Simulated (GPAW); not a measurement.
Consider SiOs (Pm-3m).

```
Os Si
1.0
     2.93779    0.00000    0.00000
     0.00000    2.93779    0.00000
     0.00000    0.00000    2.93779
Os Si
1 1
Direct
  0.00000 0.00000 0.00000
  0.50000 0.50000 0.50000
```

Absorber: atom 2, with 8 Os at 2.54 Å and 6 Si at 2.94 Å (cube and octahedron, as in bcc, site symmetry m-3m). Method: GPAW, LDA, excited-electron core hole (neutral cell), 18-atom cell with 6.6 Å between holes, 6×6×6 k points, dipole transitions, Gaussian full width 0.9 eV up to 4 eV, rising linearly to 3.5 eV at 25 eV, without spin-orbit coupling.

**Question.** Predict the near-edge structure at the Si K edge.

Main maxima up to 24 eV above the zero (height): 1.1 eV (1.87), 5.6 eV (2.16) and 10.1 eV (1.02). A K edge sees empty p states on the absorber. The total-energy difference is 1844.37 eV. One term is added: -14.86 eV, since the hole is spin-paired here and a spin-polarised one costs that much less in the free atom (computed apart). The photon energy is then 1829.51 eV. The tabulated edge of the element is 1839 eV. The functional leaves an error in such absolute values: in the free atom LDA prices this hole 7.8 eV below PBE (computed apart), and PBE is itself good to a few eV.

The Si K spectrum (energy from the lowest empty level; intensity scaled to a mean of 1 over the first 20 eV):

| E (eV) | intensity |
| --- | --- |
| -2.0 | 0.00 |
| -1.0 | 0.00 |
| 0.0 | 0.39 |
| 1.0 | 1.86 |
| 2.0 | 1.19 |
| 3.0 | 1.36 |
| 4.0 | 1.64 |
| 5.0 | 2.01 |
| 6.0 | 2.04 |
| 7.0 | 0.98 |
| 8.0 | 0.55 |
| 9.0 | 0.80 |
| 10.0 | 1.02 |
| 11.0 | 0.92 |
| 12.0 | 0.86 |
| 13.0 | 0.87 |
| 14.0 | 0.80 |
| 15.0 | 0.71 |
| 16.0 | 0.63 |
| 17.0 | 0.53 |
| 18.0 | 0.43 |
| 19.0 | 0.34 |
| 20.0 | 0.29 |
| 21.0 | 0.32 |
| 22.0 | 0.43 |
| 23.0 | 0.62 |
| 24.0 | 0.86 |
| 25.0 | 1.06 |
| 26.0 | 1.11 |
| 27.0 | 1.03 |
| 28.0 | 0.93 |
| 29.0 | 0.86 |
| 30.0 | 0.84 |
| 31.0 | 0.82 |
| 32.0 | 0.79 |

The structure is a computed Materials Project entry and may be a hypothetical form.

Measured cost of the runs behind these results (GPAW, LDA, SiOs, cutoff 430 eV), all on 4 MPI ranks of Arm Neoverse N1, shared host:

| run | atoms | k-mesh | spectrum's k-mesh | empty bands | core hole | wall time |
| --- | --- | --- | --- | --- | --- | --- |
| SCF | 2 | 8×8×8 | – | – | – | 6 s |
| core-level spectrum | 18 | 4×4×4 | 6×6×6 | 183 | XCH | 38 min |

[Banner, clock and machine lines of the logs are left out without a mark of their own.]

[Logs are printed without paths, hosts, clocks, repeated set-up lines and the standing remarks that a program may print on its own settings, such as how far it seeks lower states.]

[Hosts, paths, dates, database ids (printed as entryN), source tags and the programs' standing remarks are cut or masked in the printed files.]

[Lists of maxima count a maximum above −3 eV only where it reaches 4 % of the highest in the window and stands out from its surroundings by 2 % of it (1.5 % where it reaches 55 %); shoulders and weaker maxima are passed over, and of the rest the first, up to two pre-edge ones and the few strongest are named.]
